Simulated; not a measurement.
# Angle-resolved view of bilayer NbS2Br2, part 2 of 4

Aim: the bands that angle-resolved photoemission would see on bilayer NbS2Br2, and the vacuum level.

DFT, LDA, plane-wave PAW, default files, scalar-relativistic (the session's first sound run).

So far, gap on the k-mesh (eV): step 2 (the crystal that the slab is cut from) 1.34.

## 4. Bands by layer

The main run: bands along the zone's path, each state's share in the top and middle regions, the DOS and the planar potential.

Input file input.yaml:

```yaml
crystal:
  lattice:
    - [6.6243185221, 1.0e-10, 0.0]
    - [-3.271995555, 5.7598299429, 0.0]
    - [0.0, 0.0, 25.8150256442]
  atoms:
    - { symbol: S, position: [0.3159605163, 0.3159605163, 0.6902645785] }
    - { symbol: Br, position: [0.1849010291, 0.7785265763, 0.6702808682] }
    - { symbol: Br, position: [0.7785265763, 0.1849010291, 0.6702808682] }
    - { symbol: S, position: [0.5662955483, 0.5662955483, 0.6465234985] }
    - { symbol: Nb, position: [0.4217229987, 0.1696647815, 0.6133027879] }
    - { symbol: Nb, position: [0.1696647815, 0.4217229987, 0.6133027879] }
    - { symbol: S, position: [0.0254655816, 0.0254655816, 0.5790627168] }
    - { symbol: Br, position: [0.4072630861, 0.8161789873, 0.5572966476] }
    - { symbol: Br, position: [0.8161789873, 0.4072630861, 0.5572966476] }
    - { symbol: S, position: [0.2775752607, 0.2775752607, 0.5360739779] }
    - { symbol: S, position: [0.6463275316, 0.6463275316, 0.4639260221] }
    - { symbol: Br, position: [0.5166397062, 0.107723805, 0.4427033524] }
    - { symbol: Br, position: [0.107723805, 0.5166397062, 0.4427033524] }
    - { symbol: S, position: [0.8984372107, 0.8984372107, 0.4209372832] }
    - { symbol: Nb, position: [0.7542380108, 0.5021797936, 0.3866972121] }
    - { symbol: Nb, position: [0.5021797936, 0.7542380108, 0.3866972121] }
    - { symbol: S, position: [0.357607244, 0.357607244, 0.3534765015] }
    - { symbol: Br, position: [0.7390017632, 0.145376216, 0.3297191318] }
    - { symbol: Br, position: [0.145376216, 0.7390017632, 0.3297191318] }
    - { symbol: S, position: [0.607942276, 0.607942276, 0.3097354215] }
kpoints:
  mp_grid: { grid: [6, 6, 1] }
scf:
  occupations: { method: fermi_dirac, width: 0.02 }
  n_extra_bands: 26
hamiltonian:
  xc: lda
  pseudopotentials: { kind: paw }
output:
  forces: true
  write_potential: true
  volumetric_format: []
  dos:
    projected:
      site_lists:
        layer_1: [0]
        layer_2: [1, 2]
        layer_3: [3]
        middle: [9, 10]
        other_layers: [4, 5, 6, 7, 8, 11, 12, 13, 14, 15, 16, 17, 18, 19]
    de: 0.05
    e_range: [-30, 12]
    method: { smearing: { sigma: 0.12, scheme: gaussian } }
  eigenstates:
    kpoints:
      - [0.5, 0.0, 0.0]
      - [0.45, 0.0, 0.0]
      - [0.4, 0.0, 0.0]
      - [0.35, 0.0, 0.0]
      - [0.3, 0.0, 0.0]
      - [0.25, 0.0, 0.0]
      # [... 28 more points ...]
      - [0.0625, 0.0625, 0.0]
      - [0.03125, 0.03125, 0.0]
    e_range: [-8.0, 6.0]
    unfold:
      supercell_matrix: [[1, 0, 0], [0, 1, 0], [0, 0, 1]]
      layers:
        axis: 3
        edges: [0.154787, 0.403817, 0.405917, 0.594083, 0.596182, 0.845211]
```

Started as:

```bash
$ dft run input.yaml --threads 4 --pin off --max-ram 14336MiB --backend cpu --events-out ev --progress --plain --runs-dir out
```

Numbers of over 12 decimals in the logs are rounded to 6 here.

The log of the run:

```text
[...]
Crystal: 20 atoms, lattice volume = 984.971 Å³
Basis set: ecut = 420 eV, 19175 PW (Γ)
Bands: 104, of which v1, the nominal top of the filled ones, is band 78 counted from 1 (77 counted from 0)
Symmetry: 4 space group operations
[...]
k-points: 13 of 36
[...]
SCF iter   1: F=—  HF=-46294.943697 eV  |F-HF|=—  |Δ(HF+E_count)|=         —  Δρ=4.56e-3  dr2=1.55e-1  ethr=1.77e-3  ⟨swp⟩=7.7  Hψ=6739  notcnv=0  defer=48
[...]
SCF iter   9: F=-46294.922385 eV  HF=-46294.922385 eV  |F-HF|=5.16e-9  |Δ(HF+E_count)|=   2.19e-7  Δρ=1.31e-6  dr2=3.98e-8  ethr=6.41e-11  ⟨swp⟩=24.6  Hψ=13226  notcnv=0
SCF 1 converged in 9 iterations: F = -46294.922385 eV  dr2 = 3.98e-8
[...]
SCF converged after 9 iterations
Free energy (F): -46294.922385 eV
[...]
Internal energy: -46294.922385 eV  (E = F + TS)
E sigma→0 (E₀):  -46294.922385 eV
Fermi energy:    0.796161 eV
[...]
--- Forces (eV/Å), atoms counted from 1 ---
  atom   1  S      0.00059420     0.00102093     0.09096979
  atom   2  Br     0.01244882     0.00331378     0.08939330
  atom   3  Br    -0.00326761     0.01246101     0.08939330
  atom   4  S     -0.01120601    -0.01925373     0.07335827
  atom   5  Nb    -0.01006604     0.00089115     0.08362760
  atom   6  Nb     0.00574684    -0.00831223     0.08362760
  atom   7  S      0.01210205     0.02079327     0.02601454
  atom   8  Br    -0.01422097    -0.00047476     0.02227224
  atom   9  Br     0.00661146    -0.01259960     0.02227224
  atom  10  S     -0.00055784    -0.00095846     0.01832823
  atom  11  S      0.00055784     0.00095846    -0.01832823
  atom  12  Br     0.01422097     0.00047476    -0.02227224
  atom  13  Br    -0.00661146     0.01259960    -0.02227224
  atom  14  S     -0.01210205    -0.02079327    -0.02601454
  atom  15  Nb    -0.00574684     0.00831223    -0.08362760
  atom  16  Nb     0.01006604    -0.00089115    -0.08362760
  atom  17  S      0.01120601     0.01925373    -0.07335827
  atom  18  Br    -0.01244882    -0.00331378    -0.08939330
  atom  19  Br     0.00326761    -0.01246101    -0.08939330
  atom  20  S     -0.00059420    -0.00102093    -0.09096979
  max |Σ_I F_I| component: 6.94e-17 eV/Å
--- Band table (eV; the first three rows and the last of 13) ---
  k-point 0: bands = [... 74 lower, -1.0861, -1.0123, -0.1485, -0.0450, 1.7396, 1.9194, 2.0854, 2.1198, ... 22 higher]
  k-point 1: bands = [... 74 lower, -0.9025, -0.8589, -0.1333, -0.0158, 1.6838, 1.8303, 2.0208, 2.1347, ... 22 higher]
  k-point 2: bands = [... 74 lower, -0.8725, -0.8429, -0.0811, 0.0543, 1.6040, 1.8198, 2.0036, 2.0671, ... 22 higher]
  k-point 12: bands = [... 74 lower, -0.9864, -0.8808, -0.0998, 0.1699, 1.3919, 1.5100, 2.0048, 2.1420, ... 22 higher]
```

The job ended after 95 s (4 threads of Arm Neoverse V2, shared host; peak memory 3.5 GiB).

This step gave:

| Property | Result |
| --- | --- |
| free energy | -46294.9224 eV |
| Fermi energy | 0.7962 eV |
| share of occupied states in no projected shell | 0.0096 of the occupied states in the window |

A(k,E), total over k along the path and E. Zero: valence-band maximum.

Values in eV⁻¹, 12 rows by 16 columns, each cell a mean:
```
 4.0  3.8  3.6  3.5  3.5  3.9  4.4  4.8  4.9  4.9  4.2  3.5  3.1  2.9  3.3  3.4
 8.2  9.2 10.5 11.4 11.3 10.7  9.1  7.8  7.1  7.3  7.8  8.3  9.0 10.7 11.5 11.4
 8.1  7.2  6.3  6.3  6.5  6.4  6.7  7.2  7.5  7.4  7.7  8.2  7.6  6.4  6.1  6.4
 1.2  1.4  1.4  1.1  1.0  1.3  1.9  2.2  2.2  2.2  1.8  1.3  1.5  1.4  1.2  1.0
 2.1  2.1  2.0  2.0  1.9  2.0  2.1  2.1  2.1  2.1  2.1  2.1  2.0  1.9  1.9  1.9
 4.1  4.2  4.4  4.5  4.5  4.4  4.2  3.7  3.4  3.5  3.7  3.9  4.1  4.4  4.6  4.5
 8.5  8.8  9.8 10.6 10.9 10.7 10.8 10.7 10.3 10.1  9.4  8.2  8.1  8.7 10.1 10.8
 8.2  8.1  7.7  7.3  7.1  6.8  6.5  6.8  7.3  7.4  8.3 10.1  9.6  8.7  7.8  7.2
10.2  9.5  7.8  6.6  6.4  6.8  7.2  8.0  8.8  8.8  8.4  8.3  9.1  8.8  6.9  6.4
 6.2  6.7  8.0  9.0  9.3  9.1  9.1  9.0  8.5  8.4  8.0  7.2  6.6  6.9  8.5  9.2
 6.7  6.3  5.8  5.1  4.7  5.2  5.4  5.3  5.4  5.5  5.8  6.1  6.4  6.4  5.5  4.8
 1.1  1.3  1.6  2.0  2.2  2.0  1.8  1.5  1.3  1.3  1.3  1.3  1.1  1.2  1.8  2.2
```
Columns: k along the path (Å⁻¹) from 0 to 2.04 (not evenly spaced); rows upwards: E (eV) from -7.07 to 4.36.

A(k,E), top over k along the path and E. Zero: valence-band maximum.

Ten even steps from '_' (0.09 eV⁻¹) to '@' (4.03 eV⁻¹), each cell a mean:
```
..........................::::::::::::::::..................
++====================++++++====================----========
****##%%%%@@@@@@@@@@%%##****++++++++++****####%%%%@@@@@@@@@@
########%%%%%%%%%%%%@@@@%%%%%%%%%%%%%%##**++++**##%%%%%%%%%%
####****++++++++++++++++++****************####**++====++++++
------------::::::::--------::::::::--======----====----::::
____________________________..........______________________
____________________________________________________________
::::::::::..........::::::::::::::::::::::::::::............
____..................________..............::::::::::......
==========================--------------------::------======
++++++++++****##############%%@@@@%%##**++++========++**####
########%%%%################**++++++**####********##%%%%####
++++**++++==++++++++++========++++++++++**########**++++++++
****++****++========++++==============++++**####****++++====
######++================++++++********++++++++****++========
==++++******++++++++++**********************++++********++++
==========++******####****++++++++++++++++++====----==++****
========================++++++++++++++++++======++++++++====
========------::::::--::::::----------------========----::::
__........::::::::::::................................::::::
____________________________________________________________
```
Columns: k along the path (Å⁻¹) from 0 to 2.04 (not evenly spaced); rows upwards: E (eV) from -7.07 to 4.36.

A(k,E), middle over k along the path and E. Zero: valence-band maximum.

Ten even steps from '_' (0.17 eV⁻¹) to '@' (4.89 eV⁻¹), each cell a mean:
```
..........................::::::::::::......................
--------------::::------------------------------::::::::::::
====++++**************++++====--------==++++++++************
++++++++++++++******++++++++********++++==--====++++++++++**
================================================------======
----------::::::::::::--::::::::::::::--====----------::::::
________________________________..__________________________
____________________________________________________________
............................................................
______..............__________________......::::::::::......
++++++++++****************++++================--====++******
********####%%%%%%%%%%%%%%%%@@@@@@@@%%****++++++++**####%%%%
########%%@@%%%%%%%%%%%%%%%%##******##%%%%########%%%%@@%%%%
**####**++++++++++++++++++++++******####%%%%########**++++++
##**********++++++++++++==++++++==++++++**##%%%%####**++++==
@@@@%%**++++++++++++==**##############********####**++++++++
****########**************##################****######******
++++++++**##%%@@@@@@@@%%%%####**********++++======++**##%%@@
============----------==++******************++++========----
++++++++++======--======----------------====++****++======--
::::::::----========------::::::::::::::::::::::::----======
____________________________________________________________
```
Columns: k along the path (Å⁻¹) from 0 to 2.04 (not evenly spaced); rows upwards: E (eV) from -7.07 to 4.36.

Peaks of A(k,E) at the labelled points: for each region the eleven nearest the zero at most, each over 6 % of that point's highest, and the highest may be left out; weight and spread sum the levels within three half widths or 0.3 eV, so near peaks share levels. Peaks of the spectral function, the first 40 of 132 rows:

```tsv
point	weight on	E (eV)	A (1/eV)	weight near the peak	rms spread of levels (eV)
S	total	-2.51	10.44	4	0.099
S	total	-2.19	10.55	6	0.163
S	total	-1.91	11.21	6	0.146
S	total	-1.59	8.842	4	0.182
S	total	-1.15	8.902	4	0.097
S	total	-0.19	4.869	2	0.067
S	total	-0.11	4.847	2	0.067
S	total	1.63	7.632	5	0.138
S	total	1.89	11.11	5	0.164
S	total	2.33	9.779	5	0.133
S	total	2.81	11.24	6	0.179
S	top	-2.51	2.983	1.148	0.1
S	top	-2.19	3.267	1.869	0.164
S	top	-1.91	3.245	1.75	0.142
S	top	-1.59	2.579	1.057	0.171
S	top	-1.15	2.508	1.087	0.094
S	top	-0.19	1.662	0.689	0.067
S	top	-0.11	1.648	0.689	0.067
S	top	1.65	2.208	1.578	0.13
S	top	1.89	3.846	1.778	0.166
S	top	2.33	3.525	1.771	0.127
S	top	2.81	3.842	1.988	0.173
S	middle	-2.51	4.387	1.674	0.096
S	middle	-2.19	3.938	2.22	0.162
S	middle	-1.89	4.633	2.14	0.135
S	middle	-1.59	3.6	1.849	0.195
S	middle	-1.17	3.815	1.779	0.1
S	middle	-0.19	1.467	0.589	0.067
S	middle	-0.11	1.472	0.589	0.067
S	middle	1.61	3.147	1.511	0.138
S	middle	1.89	3.184	1.339	0.156
S	middle	2.35	2.566	1.376	0.14
S	middle	2.53	2.512	1.752	0.205
Γ	total	-2.83	11.34	5	0.109
Γ	total	-2.09	12.6	7	0.152
Γ	total	-1.79	11.75	7	0.183
Γ	total	-1.27	13.77	6	0.105
Γ	total	-0.27	5.471	2	0.052
Γ	total	1.59	5.012	2	0.09
Γ	total	1.93	8.613	4	0.14
```

The DOS has structure finer than the step of the table below, so its rows give means over 1 eV, whole bins alone (the curve runs from -18.0 to 5.25 eV). Peaks (eV: height): total -14.6: 25.5, -2.1: 25.8, 2.8: 24.2, 3.1: 23.5; Br 4p -3.4: 11.9, -2.8: 9.59, -2.1: 18.0, 3.1: 2.97; S 3p -5.4: 8.57, -4.5: 11.4, -1.1: 6.77, 3.1: 6.06; Nb 4d -2.8: 3.16, -0.2: 7.29, 1.9: 10.8, 2.8: 15.2; S 3s -15.7: 11.7, -11.0: 12.8.

* holds the states left over by the projection beside any projected weight of its own. DOS against E, zero at the valence-band maximum; means over each step; 7 of 8 lines; values in states/eV/cell:

```tsv
E (eV)	total	Br 4p	S 3p	Nb 4d	S 3s	Nb 5p*	Nb 5s
-17	6.9e-4	0	4.6e-5	0	3.4e-4	4.2e-6	1.8e-4
-16	7.86	0.0303	0.899	0.401	5.20	0.102	0.783
-15	14.7	0.0926	0.249	0.631	0.656	0.0519	0.416
-14	1.47	0.00329	0.00839	0.0996	0.00279	0.00143	0.00107
-13	0	0	0	0	0	0	0
-12	0.352	0.00553	0.0424	0.0313	0.266	0.00176	4.0e-5
-11	7.65	0.0725	0.722	0.717	6.07	0.0333	6.5e-4
-10	4.3e-4	0	3.0e-5	4.3e-5	3.5e-4	0	0
-9	0	0	0	0	0	0	0
-8	0	0	0	0	0	0	0
-7	0.182	0.0324	0.108	0.0166	0.0103	0.00267	0.0100
-6	10.1	2.00	5.60	1.02	0.454	0.179	0.656
-5	14.5	3.80	7.68	1.84	0.590	0.299	0.190
-4	17.8	9.36	4.83	2.76	0.324	0.278	0.0962
-3	15.9	8.28	4.36	2.56	0.309	0.236	0.0947
-2	20.4	13.3	4.09	2.50	0.150	0.226	0.0448
-1	9.23	4.35	3.44	1.23	0.0383	0.119	0.0145
0	3.96	0.710	0.493	2.62	0.0122	0.113	0.00728
1	1.75	0.104	0.784	0.682	0.0368	0.0973	0.00369
2	14.9	1.52	4.46	7.61	0.150	0.743	0.0334
3	19.4	2.37	4.67	10.8	0.292	1.04	0.0732
4	7.03	0.537	2.71	2.44	0.615	0.627	0.0627
```

Simulated valence spectra by photon energy, shown to 13 eV, since a deeper line would dwarf them at some energies; the 100 % can be that line's tail at the edge; this run's widths, added to any smearing of the DOS itself: Gaussian 0.3 eV, Lorentzian 0.2 eV. The intensity by binding energy, zero at the valence-band maximum; values in % of the maximum within 13 eV:

```tsv
binding energy (eV)	21.2 eV	40.8 eV	1486.7 eV	5414.7 eV	5950 eV
-1	1.27	1.39	1.23	1.12	1.11
0	19.4	21.8	16.4	11.7	11.4
1	38.0	40.4	38.1	35.3	35.1
2	98.6	98.9	98.5	98.3	98.3
3	64.3	69.6	64.8	61.8	61.8
4	68.9	71.1	70.9	70.2	70.2
5	40.0	50.7	43.4	39.0	39.0
6	24.9	32.2	28.3	26.4	26.6
7	1.84	2.34	2.22	2.19	2.21
8	0.695	0.993	1.01	1.11	1.13
9	0.410	0.818	0.922	1.13	1.16
10	-	1.54	1.86	2.40	2.48
11	-	50.1	54.9	67.5	69.1
12	-	2.29	3.34	4.69	4.86
```

Maxima picked by a test of local sharpness, so broad peaks and shoulders can be missing; peaks within 0.45 eV of a curve's cut are left out. Valence peaks, by row:

```tsv
photon energy (eV)	binding energy (eV)	height (% of the maximum within 13 eV)	main shell	its share (%)
21.2	3.574	76.13	Br 4p	74.79
21.2	2.074	100	Br 4p	80.51
21.2	0.2241	26.64	Nb 4d	64.98
40.8	15.77	45.09	S 3s	80.16
40.8	14.72	33.38	Br 4s	73.31
40.8	11.07	55.66	S 3s	83.87
40.8	5.424	52.02	S 3p	52.73
40.8	4.424	74.11	Br 4p	45.11
40.8	3.524	79.54	Br 4p	63.55
40.8	2.824	72.98	Br 4p	56.65
40.8	2.074	100	Br 4p	71.36
40.8	0.2241	30.01	Nb 4d	68.11
1487	15.77	58.46	S 3s	78.2
1487	14.72	143.6	Br 4s	94.55
1487	11.07	59.85	S 3s	90.35
1487	3.574	77.26	Br 4p	75.81
1487	2.074	100	Br 4p	82.84
1487	0.2241	22.37	Nb 4d	55.05
5415	15.77	81.36	S 3s	73.36
5415	14.72	312	Br 4s	97.53
5415	11.07	73.21	S 3s	94.5
5415	3.574	76.08	Br 4p	83.94
5415	2.074	100	Br 4p	90.33
5415	0.2241	15.84	Br 4p	56.31
5950	15.77	84.37	S 3s	72.68
5950	14.72	334.2	Br 4s	97.67
5950	11.07	75.01	S 3s	94.67
5950	3.574	76.12	Br 4p	84.14
5950	2.074	100	Br 4p	90.59
5950	0.2241	15.5	Br 4p	57.77
```

The planar mean, electrostatic potential oscillates, so the rows of the table below give means over windows of 1 Å about each position, cut where the curve ends. Its maxima inside the range that stand out by 2 % of the span (Å: eV): 9.2: -5.29, 10.8: -5.53, 12.9: 3.81, 15.1: -5.53, 16.6: -5.29. Its minima: 8.6: -7.86, 10.0: -7.80, 11.3: -8.02, 14.5: -8.02, 15.8: -7.80, 17.2: -7.86.

From the valence-band maximum. Table of planar mean, electrostatic potential by z; means over each step:

```tsv
z (Å)	planar mean, electrostatic potential (eV)
0	5.61
1	5.61
2	5.61
3	5.61
4	5.61
5	5.60
6	5.56
7	4.48
8	-3.14
9	-6.46
10	-7.25
11	-6.74
12	-2.74
13	2.93
14	-4.50
15	-6.50
16	-7.11
17	-6.74
18	-1.26
19	4.98
20	5.58
21	5.60
22	5.61
23	5.61
24	5.61
25	5.61
```

The intensity has structure finer than the step of the table below, so its rows give means over 1 eV, whole bins alone (the curve runs from -18.0 to 1.45 eV). Peaks (eV: height): S K-beta -4.7: 100.0; S K-beta, E along x -4.8: 115, -1.2: 81.0; S K-beta, E along y -15.7: 16.8, -5.3: 95.6; S K-beta, E along z -5.4: 97.4; S L2,3 -15.8: 86.2, -11.1: 98.9.

Shapes are the site's partial DOS without matrix elements, which overweights lines from ligand s bands. Intensity against emission energy less the core level's binding energy, zero at the valence-band maximum; means over each step; 7 of 11 lines; values in % of the unpolarised maximum:

```tsv
emission energy less the core level's binding energy (eV)	S K-beta	S K-beta, E along x	S K-beta, E along y	S K-beta, E along z	S L2,3	Br K-beta valence	Br K-beta valence, E along x
-17	1.76	1.10	2.51	1.67	1.47	1.53	1.51
-16	8.73	4.94	13.1	8.19	55.5	1.91	1.85
-15	5.60	3.95	7.83	5.03	15.6	2.30	2.18
-14	1.71	1.37	2.15	1.60	0.622	2.56	2.48
-13	1.24	0.992	1.53	1.21	0.329	2.95	2.95
-12	3.39	2.16	4.73	3.28	9.76	3.66	3.74
-11	7.66	4.47	11.0	7.46	66.8	4.66	4.77
-10	2.73	2.15	3.33	2.70	2.28	6.00	6.12
-9	2.64	2.52	2.76	2.63	0.200	8.33	8.51
-8	4.71	4.56	4.87	4.69	0.111	12.7	13.1
-7	17.2	15.7	19.0	16.8	0.528	21.6	22.5
-6	70.7	66.7	73.8	71.6	5.66	37.8	38.0
-5	98.5	108	93.9	93.8	7.15	60.8	58.7
-4	75.4	75.3	66.7	84.0	4.04	84.8	85.0
-3	63.1	63.8	56.7	68.9	3.80	97.7	100
-2	60.0	71.1	49.3	59.7	1.89	94.6	93.7
-1	45.6	65.3	35.2	36.3	0.575	67.0	65.9
0	13.4	15.4	10.4	14.5	0.161	37.1	37.0
```

(Part 2 of 4 ends here.)

[Logs are printed without paths, hosts, clocks, repeated set-up lines and the standing remarks that a program may print on its own settings, such as how far it seeks lower states.]

[Hosts, paths, dates, database ids (printed as entryN), source tags and the programs' standing remarks are cut or masked in the printed files.]

[Maps of the electrostatic potential energy from the program leave out the sawtooth potential of an applied field or a dipole correction, so their vacuum need not be flat; work functions include it.]
